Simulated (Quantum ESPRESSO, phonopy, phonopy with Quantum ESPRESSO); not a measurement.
# Calculated records

```xyz
2
Lattice="0.000 2.398 2.398 2.398 0.000 2.398 2.398 2.398 0.000" Properties=species:S:1:pos:R:3 pbc="T T T" subject="Grüneisen parameters and expansion of BeS (F-43m)" method="DFT LDA, scalar-relativistic, plane waves, PseudoDojo norm-conserving pseudopotentials" program="Quantum ESPRESSO 7.5, phonopy with Quantum ESPRESSO 4.10.0 / 7.5 and phonopy 4.10.0" settings_of_one_run="cutoff 88 Ry, 6×6×6 k-mesh, fixed occupations, 2×2×2 supercell, supercell k mesh 3×3×3, displacement 0.02 Å" notes="The database entry behind the starting cell differs from later determinations by our own check (0.1 to 0.3 % short, probably kX units)." volume_expansion_coefficient_at_300_k="15.68 1e-6/K" isothermal_bulk_modulus_at_300_k="98.24 GPa" c_p_at_300_k="17.89 J/mol-atom/K" grueneisen_parameter_at_300_k="0.726" mean_mode_grueneisen_parameter_at_300_k="0.702"
Be    0.000    0.000    0.000
S     1.199    1.199    1.199
```

Wall times in the study that this comes from, which may hold more runs than are used here (LDA, BeS, cutoff 88 Ry), on shared hosts:

| program | run | atoms | k-mesh | supercell | hardware | runs | wall time |
| --- | --- | --- | --- | --- | --- | --- | --- |
| Quantum ESPRESSO's pw.x | SCF | 2 | 6×6×6 | – | 8 MPI ranks of Arm Neoverse V1 | 1 | 1.5 s |
| Quantum ESPRESSO's pw.x | cell relaxation | 2 | 8×8×8 | – | 8 MPI ranks of Arm Neoverse V1 | 1 | 8.6 s |
| Quantum ESPRESSO's pw.x | SCF | 2 | 8×8×8 | – | 8 MPI ranks of Arm Neoverse V1 | 6 | 2.6 to 2.9 s each |
| Quantum ESPRESSO's ph.x | phonons by linear response | 2 | 8×8×8 | – | 8 MPI ranks of Arm Neoverse V1 | 6 | 29 to 30 s each |
| Quantum ESPRESSO's pw.x | SCF | 16 in the unit cell | 3×3×3 | 2×2×2 | 4 MPI ranks of Arm Neoverse V1 | 7 | 1.7 to 2.1 min each |

Each time is that of one step. Some steps read the files of earlier runs, which need not all be listed here.

[Logs are printed without paths, hosts, clocks, repeated set-up lines and the standing remarks that a program may print on its own settings, such as how far it seeks lower states.]

[Hosts, paths, dates, database ids (printed as entryN), source tags and the programs' standing remarks are cut or masked in the printed files.]

[A step with changed settings may run another functional than the one named; its input shows which.]
